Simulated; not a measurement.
**Collinear magnetic orders of FeCu2SnSe4**

A self-consistent run ends on one state, which hangs on the start. Several orders of FeCu2SnSe4 are therefore started and their energies compared.

Calculated with an electronic-structure code; PBEsol with U = 7.8 eV on Cu d and U = 5.85 eV on Fe d; plane-wave spin-polarised DFT, collinear, default PAW files, self-consistent single point.

### 1. Set-up

It takes space group I-42m (No. 121, tetragonal). Conventional cell: a = 5.768 Å, b = 5.768 Å, c = 11.329 Å, α = 90.00°, β = 90.00°, γ = 90.00°. Nearest to Fe lie 4 Se at 2.41 Å. Nearest to Cu lie 4 Se at 2.43 Å. Sn has 4 Se at 2.67 Å nearest. Nearest to Se lie 1 Fe at 2.41 Å and 2 Cu at 2.43 Å and 1 Sn at 2.67 Å. Farther neighbours and most contacts between anions are not listed.

### 2. Start 1: ferro +++

The density is converged from the given moments; the state reached depends on that start.

All moments start parallel, the simplest order.

input.yaml

```yaml
crystal:
  lattice:
    - [-2.883933, 2.883933, 5.664633]
    - [2.883933, -2.883933, 5.664633]
    - [2.883933, 2.883933, -5.664633]
  atoms:
    - { symbol: Fe, position: [0.0, 0.0, 0.0], spin: 4.0 }
    - { symbol: Cu, position: [0.75, 0.25, 0.5], spin: 1.0 }
    - { symbol: Cu, position: [0.25, 0.75, 0.5], spin: 1.0 }
    - { symbol: Sn, position: [0.5, 0.5, 0.0] }
    - { symbol: Se, position: [0.364008, 0.903582, 0.0] }
    - { symbol: Se, position: [0.635992, 0.635992, 0.539574] }
    - { symbol: Se, position: [0.096418, 0.096418, 0.460426] }
    - { symbol: Se, position: [0.903582, 0.364008, 0.0] }
magnetization:
  spin_polarized: true
kpoints:
  mp_grid: { grid: [8, 8, 8] }
hamiltonian:
  xc: pbesol
  hubbard:
    sites:
      - { species: Cu, l: d, u_eff: 7.8 }
      - { species: Fe, l: d, u_eff: 5.85 }
    projectors: ortho-atomic
scf:
  occupations: { method: fermi_dirac, width: 0.02 }
checkpoint:
  write: ground.run
  compress: false
  write_wavefunctions: false
  write_every: 100000
```

On the command line:

```sh
$ dft run input.yaml --threads 4 --pin off --max-ram 8192MiB --backend cpu --events-out ev --progress --plain --runs-dir out
```

Numbers of over 12 decimals in the logs are rounded to 6 here.

Output:

```text
Engine: dft, x86_64-unknown-linux-gnu
Pseudopotentials: kind: paw
Pseudopotential: Fe, paw, valence charge 16, recommended cutoff 420 eV (normal), Fe.paw
Pseudopotential: Cu, paw, valence charge 19, recommended cutoff 420 eV (normal), Cu.paw
Pseudopotential: Sn, paw, valence charge 14, recommended cutoff 420 eV (normal), Sn.paw
Pseudopotential: Se, paw, valence charge 16, recommended cutoff 420 eV (normal), Se.paw
Functional definition: PBEsol
  exchange = pbesol_x
  correlation = pbesol_c
Crystal: 8 atoms, lattice volume = 188.453 Å³
Basis set: ecut = 420 eV, 3715 PW (Γ)
Bands: 83, of which v1, the nominal top of the filled ones, is band 66 counted from 1 (65 counted from 0)
Symmetry: 8 space group operations
Space group: I-42m (ITA 121), of the structure as read, at distance tolerance 5.7e-5 Å
Magnetic group: BNS 121.327 (UNI 987), of the structure as read, at distance tolerance 5.7e-5 Å
k-points: 59 of 512 (time reversal used)
Non-local potential: Fe, projectors of the file, l = 0: 3, l = 1: 2, l = 2: 3, l = 3: 1
Non-local potential: Cu, projectors of the file, l = 0: 3, l = 1: 2, l = 2: 3, l = 3: 1
Non-local potential: Sn, projectors of the file, l = 0: 2, l = 1: 2, l = 2: 2, l = 3: 2
Non-local potential: Se, projectors of the file, l = 0: 2, l = 1: 2, l = 2: 3, l = 3: 1
PAW form: soft (Blöchl's): semilocal exchange-correlation on the pseudo side does not see the compensation charge
PAW frozen core: Fe, regenerated for the run's functional, and the local potential with it (the file was generated under x = pbe(κ = 0.804, μ = 0.219515), c = pbe(β = 0.066725))
PAW frozen core: Cu, regenerated for the run's functional, and the local potential with it (the file was generated under x = pbe(κ = 0.804, μ = 0.219515), c = pbe(β = 0.066725))
PAW frozen core: Sn, regenerated for the run's functional, and the local potential with it (the file was generated under x = pbe(κ = 0.804, μ = 0.219515), c = pbe(β = 0.066725))
PAW frozen core: Se, regenerated for the run's functional, and the local potential with it (the file was generated under x = pbe(κ = 0.804, μ = 0.219515), c = pbe(β = 0.066725))
PAW one-centre angular grid: Fe, 590 points (default); XC on 64 Gauss nodes
PAW one-centre angular grid: Cu, 590 points (default); XC on 64 Gauss nodes
PAW one-centre angular grid: Sn, 590 points (default); XC on 64 Gauss nodes
PAW one-centre angular grid: Se, 590 points (default); XC on 64 Gauss nodes
Initial density: superposition of atomic densities (chi_scale 0.1, normalization cell, long waves kept (reshape's long-wave potential 0.03 eV rms))
Starting moments: Σ|m| = 6 μB on 3 of 8 sites
Initial wavefunctions: pseudopotential atomic-orbital guess
Functional: x = pbesol(κ = 0.804, μ = 0.123457), c = pbesol(β = 0.046)
SCF iter   1: F=—  HF=-45274.199788 eV  |F-HF|=—  |Δ(HF+E_count)|=         —  Δρ=1.63e-1 (↑7.91e-2 ↓1.63e-1)  dr2=1.06e2  dr2_m=9.39e0  M=3.313 μB ∫|m|=3.382 μB  β_m=0.30  ethr=3.10e-3  ⟨swp⟩=6.0  Hψ=35603  notcnv=0  defer=94
preconditioner: auto → Kerker (q_TF=auto, 2.571 Å⁻¹)  [metal: Δε(μ)=0.000 eV  Ē_g=12.089 eV  σ=0.020 eV  W_gap=0.01  n_scr=60 (ndim 8)  ℏωp=22.3 eV  f_vac=0.069  D(μ)=7.53/eV (n_scr^D=60)]
spin=Collinear: Kerker preconditioning applied to the charge; magnetization (m = ρ↑ − ρ↓) channel mixes plain (no charge-response kernel on spin).
SCF iter   2: F=—  HF=-45272.956407 eV  |F-HF|=—  |Δ(HF+E_count)|=    1.24e0  Δρ=1.02e-1 (↑4.06e-2 ↓1.02e-1)  dr2=1.91e1  dr2_m=4.42e0  M=4.441 μB ∫|m|=4.821 μB  β_m=0.30  ethr=3.10e-3  ⟨swp⟩=3.7  Hψ=22116  notcnv=0  defer=1177
SCF iter   3: F=—  HF=-45270.410627 eV  |F-HF|=—  |Δ(HF+E_count)|=    2.55e0  Δρ=5.28e-2 (↑2.73e-2 ↓5.28e-2)  dr2=3.51e0  dr2_m=2.03e0  M=4.215 μB ∫|m|=4.528 μB  β_m=0.30  ethr=3.10e-3  ⟨swp⟩=2.8  Hψ=20058  notcnv=0  defer=1271
SCF iter   4: F=—  HF=-45271.665512 eV  |F-HF|=—  |Δ(HF+E_count)|=    1.25e0  Δρ=7.67e-2 (↑3.84e-2 ↓7.67e-2)  dr2=2.36e1  dr2_m=1.84e0  M=3.412 μB ∫|m|=3.455 μB  β_m=0.30  ethr=2.66e-3  ⟨swp⟩=3.1  Hψ=20045  notcnv=0  defer=1275
SCF iter   5: F=—  HF=-45270.610617 eV  |F-HF|=—  |Δ(HF+E_count)|=    1.05e0  Δρ=2.61e-2 (↑2.61e-2 ↓2.20e-2)  dr2=2.76e0  dr2_m=5.36e-1  M=3.970 μB ∫|m|=4.015 μB  β_m=0.30  ethr=2.66e-3  ⟨swp⟩=2.5  Hψ=19105  notcnv=0  defer=1215
SCF iter   6: F=—  HF=-45271.653223 eV  |F-HF|=—  |Δ(HF+E_count)|=    1.04e0  Δρ=6.14e-2 (↑1.70e-2 ↓6.14e-2)  dr2=1.01e1  dr2_m=1.47e0  M=4.249 μB ∫|m|=4.641 μB  β_m=0.30  ethr=2.09e-3  ⟨swp⟩=3.3  Hψ=20268  notcnv=0  defer=1240
SCF iter   7: F=—  HF=-45270.737576 eV  |F-HF|=—  |Δ(HF+E_count)|=   9.16e-1  Δρ=1.94e-2 (↑8.86e-3 ↓1.94e-2)  dr2=2.85e-1  dr2_m=3.35e-1  M=4.003 μB ∫|m|=4.127 μB  β_m=0.30  ethr=2.09e-3  ⟨swp⟩=2.9  Hψ=19176  notcnv=0  defer=1152
SCF iter   8: F=—  HF=-45271.012987 eV  |F-HF|=—  |Δ(HF+E_count)|=   2.75e-1  Δρ=1.64e-2 (↑5.32e-3 ↓1.64e-2)  dr2=3.35e-1  dr2_m=1.88e-1  M=3.999 μB ∫|m|=4.098 μB  β_m=0.30  ethr=2.16e-4  ⟨swp⟩=2.4  Hψ=14434  notcnv=0  defer=1220
Mixer restart at iter 8: flushing history
spin-set hold released at iteration 8 (site moments contracting): the magnetisation degrees of freedom join the quasi-Newton model from the next iteration; the mixer history was flushed
SCF iter   9: F=—  HF=-45271.139902 eV  |F-HF|=—  |Δ(HF+E_count)|=   1.27e-1  Δρ=9.20e-3 (↑6.30e-3 ↓9.20e-3)  dr2=4.16e-2  dr2_m=9.77e-2  M=3.998 μB ∫|m|=4.062 μB  β_m=0.52  ethr=2.16e-4  ⟨swp⟩=2.5  Hψ=16254  notcnv=0  defer=1216
[...]
SCF iter  16: F=—  HF=-45271.400262 eV  |F-HF|=—  |Δ(HF+E_count)|=   6.31e-6  Δρ=2.51e-5 (↑1.78e-5 ↓2.51e-5)  dr2=5.85e-6  dr2_m=2.35e-7  M=3.995 μB ∫|m|=4.051 μB  β_m=0.90  ethr=2.41e-8  ⟨swp⟩=2.0  Hψ=14959  notcnv=0  defer=1219
SCF iter  17: F=—  HF=-45271.400263 eV  |F-HF|=—  |Δ(HF+E_count)|=   8.89e-7  Δρ=9.83e-6 (↑6.85e-6 ↓9.83e-6)  dr2=1.29e-6  dr2_m=2.52e-8  M=3.995 μB ∫|m|=4.051 μB  β_m=0.84  ethr=4.43e-9  ⟨swp⟩=2.0  Hψ=14949  notcnv=0  defer=1219
SCF iter  18: F=—  HF=-45271.400263 eV  |F-HF|=—  |Δ(HF+E_count)|=   7.33e-8  Δρ=7.15e-6 (↑7.15e-6 ↓6.47e-6)  dr2=7.36e-7  dr2_m=3.01e-9  M=3.995 μB ∫|m|=4.051 μB  β_m=0.92  ethr=9.77e-10  ⟨swp⟩=2.0  Hψ=14987  notcnv=0  defer=1219
SCF iter  19: F=—  HF=-45271.400263 eV  |F-HF|=—  |Δ(HF+E_count)|=   7.95e-8  Δρ=6.62e-6 (↑5.43e-6 ↓6.62e-6)  dr2=2.61e-7  dr2_m=1.56e-9  M=3.995 μB ∫|m|=4.051 μB  β_m=0.83  ethr=5.58e-10  ⟨swp⟩=2.0  Hψ=15303  notcnv=0  defer=1219
SCF iter  20: F=-45271.400262 eV  HF=-45271.400263 eV  |F-HF|=1.02e-7  |Δ(HF+E_count)|=   2.97e-8  Δρ=4.40e-6 (↑4.40e-6 ↓3.76e-6)  dr2=9.99e-8  dr2_m=2.89e-10  M=3.995 μB ∫|m|=4.051 μB  ethr=7.58e-11  ⟨swp⟩=3.0  Hψ=22514  notcnv=0
SCF 1 converged in 20 iterations: F = -45271.400262 eV  dr2 = 9.99e-8
  greatest PAW one-centre occupation: 1.004 electrons in one spin orbital (limit 2), on the Fe atom at site 0 (counted from 0), in its partial waves of l = 1
Symmetry: 4 space group operations
k-points: 95 of 512 (time reversal used)
Initial density: read from a saved state, or passed on in memory by an earlier SCF of this step, an earlier step, the calling program or the single point that the run made first
Starting moments: Σ|m| = 6 μB on 3 of 8 sites; this step starts from the density that it was given
Initial wavefunctions: those read from a saved state, or passed on in memory by an earlier step or the calling program
iter 1 solved again at ethr=7.56e-11 eV; its pass at ethr=7.58e-7 eV (dr2=9.97e-8 eV) is discarded
SCF iter   1: F=—  HF=-45271.400263 eV  |F-HF|=—  |Δ(HF+E_count)|=         —  Δρ=4.39e-6 (↑4.39e-6 ↓3.76e-6)  dr2=9.98e-8  dr2_m=2.89e-10  M=3.995 μB ∫|m|=4.051 μB  ethr=7.56e-11  ⟨swp⟩=1.0  Hψ=72551  notcnv=0
preconditioner: auto → Kerker (q_TF=auto, 2.571 Å⁻¹)  [metal: Δε(μ)=0.022 eV  Ē_g=12.854 eV  σ=0.020 eV  W_gap=0.25  n_scr=60 (ndim 8)  ℏωp=22.3 eV  f_vac=0.131  D(μ)=0.19/eV (n_scr^D=0)]
spin=Collinear: Kerker preconditioning applied to the charge; magnetization (m = ρ↑ − ρ↓) channel mixes plain (no charge-response kernel on spin).
SCF iter   2: F=—  HF=-45271.400263 eV  |F-HF|=—  |Δ(HF+E_count)|=   1.31e-7  Δρ=9.18e-6 (↑7.62e-6 ↓9.18e-6)  dr2=6.67e-7  dr2_m=9.26e-9  M=3.995 μB ∫|m|=4.051 μB  ethr=7.58e-7  ⟨swp⟩=1.0  Hψ=42560  notcnv=0
SCF iter   3: F=—  HF=-45271.400263 eV  |F-HF|=—  |Δ(HF+E_count)|=   1.16e-7  Δρ=4.83e-6 (↑4.36e-6 ↓4.83e-6)  dr2=1.83e-7  dr2_m=1.22e-9  M=3.995 μB ∫|m|=4.051 μB  ethr=6.08e-10  ⟨swp⟩=1.0  Hψ=36124  notcnv=0
SCF iter   4: F=-45271.400263 eV  HF=-45271.400263 eV  |F-HF|=8.91e-9  |Δ(HF+E_count)|=   4.16e-8  Δρ=1.01e-6 (↑1.01e-6 ↓9.71e-7)  dr2=9.52e-9  dr2_m=1.37e-10  M=3.995 μB ∫|m|=4.051 μB  ethr=7.58e-11  ⟨swp⟩=1.1  Hψ=32384  notcnv=0
an SCF along what the orbitals of the run's state read of its open shells (or to have them read: on a GPU, or by another smearing), with 4 of the crystal's symmetry operations given up (95 k-points in place of 59), reached no lower state that the run goes on to. This is no proof of a minimum
SCF converged after 20 iterations
Magnetization: 3.9953 μB (67.9976 up, 64.0024 down)
Absolute magnetization: 4.0503 μB (∫|ρ↑−ρ↓|, with the PAW one-centre terms)
Spin contamination: 0.0313 ħ² per cell (⟨S²⟩ above its minimum at these occupations)
Per-site moments (μB) at R_I (Å): [(3.459403, 0.995481), (0.016871, 1.003470), (0.016871, 1.003470), (0.012472, 1.102272), (0.017354, 0.995481), (0.017354, 0.995481), (0.017354, 0.995481), (0.017354, 0.995481)]
Free energy (F): -45271.400262 eV
Harris-Foulkes:  -45271.400263 eV  (|F-HF|=1.02e-7)
Internal energy: -45271.400002 eV  (E = F + TS)
E sigma→0 (E₀):  -45271.400132 eV
Entropy (-TS):   -0.000260 eV (-0.033 meV/atom)
Fermi energy:    8.147426 eV
--- Per-component energies (eV) ---
  E_band       = -3102.732800
  E_kinetic    = 1603.627883
  E_local      = -25570.823740  (includes V_loc(G=0)·N_el)
  E_nonlocal   = -1355.034423
  E_hartree    = 11955.247386
  E_xc         = -1078.552680
  E_vxc        = -859.617383  (∫ρ·V_xc dr)
  E_hubbard    = 1.967369  (on-site DFT+U / exact-exchange correction)
  E_vhub       = -91.892984  (the Hubbard potential's part of the band-sum identity)
  E_paw        = -16158.080137  (= ΣΔE_a)
  E_vpaw       = -739.511921  (= ΣTr[D̂ρ^β])
  E_aug_tail   = -0.001017  (compensation charges beyond the density's cutoff)
  E_ewald      = -14674.660890
  E_core_change = 4.910248  (= ΣΔE_core)
  E_smearing   = -0.000260  (= −TS)
  E_closure    = 0.000000  (closes the sum)
  Σ components = -45271.400262   (vs F -45271.400262, Δ=0.00e0)
Occupation matrices written to <dir>
```

The job ended after 4.8 min (4 threads of Intel Xeon Platinum 8259CL at 2.50GHz (Skylake/Cascade Lake), shared host; peak memory 7 GiB).

In the SCF lines HF is the Harris–Foulkes energy and dr2 the Hartree energy of the density residual, in eV; the loop may stop once dr2 is under the threshold and the program's other checks hold. Hψ counts applications of the Hamiltonian.

Site moment by atom:

| atom | site moment (μB) |
| --- | --- |
| Fe1 | 3.46 |
| Cu2 | 0.02 |
| Cu3 | 0.02 |
| Sn4 | 0.01 |
| Se5 | 0.02 |
| Se6 | 0.02 |
| Se7 | 0.02 |
| Se8 | 0.02 |

The run ends ferromagnetic, with moments up to 3.46 μB; some typed moments fell under 0.15 μB.

### 3. Order 2, typed as ferri +−−

Now an order with opposed moments, at the same cutoff and smearing.

To compare like with like, the orbital state of the lowest run so far is carried over.

input.yaml

```yaml
crystal:
  lattice:
    - [-2.883933, 2.883933, 5.664633]
    - [2.883933, -2.883933, 5.664633]
    - [2.883933, 2.883933, -5.664633]
  atoms:
    - { symbol: Fe, position: [0.0, 0.0, 0.0], spin: 4.0 }
    - { symbol: Cu, position: [0.75, 0.25, 0.5], spin: -1.0 }
    - { symbol: Cu, position: [0.25, 0.75, 0.5], spin: -1.0 }
    - { symbol: Sn, position: [0.5, 0.5, 0.0] }
    - { symbol: Se, position: [0.364008, 0.903582, 0.0] }
    - { symbol: Se, position: [0.635992, 0.635992, 0.539574] }
    - { symbol: Se, position: [0.096418, 0.096418, 0.460426] }
    - { symbol: Se, position: [0.903582, 0.364008, 0.0] }
magnetization:
  spin_polarized: true
kpoints:
  mp_grid: { grid: [8, 8, 8] }
hamiltonian:
  xc: pbesol
  hubbard:
    occupation_matrices:
      a0_more:
        matrix:
          - [0.9888, 0.0, 0.0, 0.0, 0.0]
          - [0.0, 0.992, 0.0, 0.0, 0.0]
          - [0.0, 0.0, 0.992, 0.0, 0.0]
          - [0.0, 0.0, 0.0, 0.998, 0.0]
          - [0.0, 0.0, 0.0, 0.0, 0.9954]
      a0_less:
        matrix:
          - [0.9656, 0.0, 0.0, 0.0, 0.0]
          - [0.0, 0.1119, 0.0, 0.0, 0.0]
          - [0.0, 0.0, 0.1119, 0.0, 0.0]
          - [0.0, 0.0, 0.0, 0.0485, 0.0]
          - [0.0, 0.0, 0.0, 0.0, 0.1364]
      a1_more:
        matrix:
          - [0.9945, 0.0, 0.0, 0.0, 0.0]
          - [0.0, 0.991, 0.0, 0.0, 0.0]
          - [0.0, 0.0, 0.991, 0.0, 0.0]
          - [0.0, 0.0, 0.0, 0.9905, 0.0034]
          - [0.0, 0.0, 0.0, 0.0034, 0.9893]
      a1_less:
        matrix:
          - [0.994, 0.0, 0.0, 0.0, 0.0]
          - [0.0, 0.99, 0.0, 0.0, 0.0]
          - [0.0, 0.0, 0.99, 0.0, 0.0]
          - [0.0, 0.0, 0.0, 0.9905, 0.0033]
          - [0.0, 0.0, 0.0, 0.0033, 0.9869]
      a2_more:
        matrix:
          - [0.9945, 0.0, 0.0, 0.0, 0.0]
          - [0.0, 0.991, 0.0, 0.0, 0.0]
          - [0.0, 0.0, 0.991, 0.0, 0.0]
          - [0.0, 0.0, 0.0, 0.9905, -0.0034]
          - [0.0, 0.0, 0.0, -0.0034, 0.9893]
      a2_less:
        matrix:
          - [0.994, 0.0, 0.0, 0.0, 0.0]
          - [0.0, 0.99, 0.0, 0.0, 0.0]
          - [0.0, 0.0, 0.99, 0.0, 0.0]
          - [0.0, 0.0, 0.0, 0.9905, -0.0033]
          - [0.0, 0.0, 0.0, -0.0033, 0.9869]
    sites:
      - { site: 0, l: d, u_eff: 5.85, starting_ns: [{ spin: up, occupation_matrix: a0_more }, { spin: down, occupation_matrix: a0_less }] }
      - { site: 1, l: d, u_eff: 7.8, starting_ns: [{ spin: up, occupation_matrix: a1_less }, { spin: down, occupation_matrix: a1_more }] }
      - { site: 2, l: d, u_eff: 7.8, starting_ns: [{ spin: up, occupation_matrix: a2_less }, { spin: down, occupation_matrix: a2_more }] }
    projectors: ortho-atomic
scf:
  occupations: { method: fermi_dirac, width: 0.02 }
  lower_state_search: "off"
checkpoint:
  write: ground.run
  compress: false
  write_wavefunctions: false
  write_every: 100000
```

Output:

```text
[...]
Crystal: 8 atoms, lattice volume = 188.453 Å³
Basis set: ecut = 420 eV, 3715 PW (Γ)
Bands: 83, of which v1, the nominal top of the filled ones, is band 66 counted from 1 (65 counted from 0)
Symmetry: 8 space group operations
[...]
k-points: 59 of 512 (time reversal used)
[...]
Starting moments: Σ|m| = 6 μB on 3 of 8 sites
[...]
SCF iter   1: F=—  HF=-45274.389884 eV  |F-HF|=—  |Δ(HF+E_count)|=         —  Δρ=1.36e-1 (↑1.79e-2 ↓1.36e-1)  dr2=5.19e1  dr2_m=6.89e0  M=2.306 μB ∫|m|=2.909 μB  β_m=0.30  ethr=3.10e-3  ⟨swp⟩=6.0  Hψ=35704  notcnv=0  defer=92
[...]
SCF iter   2: F=—  HF=-45272.257466 eV  |F-HF|=—  |Δ(HF+E_count)|=    2.13e0  Δρ=4.81e-2 (↑4.81e-2 ↓4.75e-2)  dr2=3.89e0  dr2_m=2.59e0  M=4.000 μB ∫|m|=4.193 μB  β_m=0.30  ethr=3.10e-3  ⟨swp⟩=3.3  Hψ=20938  notcnv=0  defer=1115
[...]
spin=Collinear: Resta preconditioning applied to the charge; magnetization (m = ρ↑ − ρ↓) channel mixes plain (no charge-response kernel on spin).
SCF iter   3: F=—  HF=-45271.486441 eV  |F-HF|=—  |Δ(HF+E_count)|=   7.71e-1  Δρ=3.63e-2 (↑2.70e-2 ↓3.63e-2)  dr2=1.42e0  dr2_m=1.35e0  M=3.999 μB ∫|m|=4.153 μB  β_m=0.30  ethr=2.95e-3  ⟨swp⟩=2.5  Hψ=17265  notcnv=0  defer=1238
[...]
SCF iter  14: F=-45271.400263 eV  HF=-45271.400263 eV  |F-HF|=4.15e-8  |Δ(HF+E_count)|=   1.26e-8  Δρ=1.73e-6 (↑1.39e-6 ↓1.73e-6)  dr2=2.40e-8  dr2_m=1.85e-10  M=3.995 μB ∫|m|=4.051 μB  ethr=7.58e-11  ⟨swp⟩=2.0  Hψ=27527  notcnv=0
SCF 1 converged in 14 iterations: F = -45271.400263 eV  dr2 = 2.40e-8
[...]
SCF converged after 14 iterations
Magnetization: 3.9953 μB (67.9976 up, 64.0024 down)
Absolute magnetization: 4.0503 μB (∫|ρ↑−ρ↓|, with the PAW one-centre terms)
[...]
Per-site moments (μB) at R_I (Å): [(3.459418, 0.995481), (0.016868, 1.003470), (0.016868, 1.003470), (0.012472, 1.102272), (0.017353, 0.995481), (0.017353, 0.995481), (0.017353, 0.995481), (0.017353, 0.995481)]
Free energy (F): -45271.400263 eV
[...]
Internal energy: -45271.400002 eV  (E = F + TS)
E sigma→0 (E₀):  -45271.400132 eV
Entropy (-TS):   -0.000260 eV (-0.033 meV/atom)
Fermi energy:    8.147347 eV
[...]
--- Specified on-site occupations, and those of the state reported ---
  electrons in the specified blocks: 26.1559 specified, 26.1563 found
  site 1 (l=d) ↓: largest change of an orbital's occupation 0.0024; electrons 4.9563 specified, 4.9514 found; spectral distance 0.0023
[...]
site 1 (l=d) ↑: largest change of an orbital's occupation 0.0024; electrons 4.9514 specified, 4.9565 found; spectral distance 0.0024
[...]
Occupation matrices written to <dir>
```

The job ended after 81 s (4 threads; peak memory 1.8 GiB).

Site moment by atom:

| atom | site moment (μB) |
| --- | --- |
| Fe1 | 3.46 |
| Cu2 | 0.02 |
| Cu3 | 0.02 |
| Sn4 | 0.01 |
| Se5 | 0.02 |
| Se6 | 0.02 |
| Se7 | 0.02 |
| Se8 | 0.02 |

The run ends ferromagnetic, with moments up to 3.46 μB; some typed moments fell under 0.15 μB.

(Continued in part 2 of 2.)

[Logs and program files are shortened in this print: banners, set-up blocks, solver, clock and traceback lines can be left out without a mark of their own.]

[Logs are printed without paths, hosts, clocks, repeated set-up lines and the standing remarks that a program may print on its own settings, such as how far it seeks lower states.]

[Hosts, paths, dates, database ids (printed as entryN), source tags and the programs' standing remarks are cut or masked in the printed files.]

[Where a cell is said to come from a database of computed structures, the database is the Materials Project.]
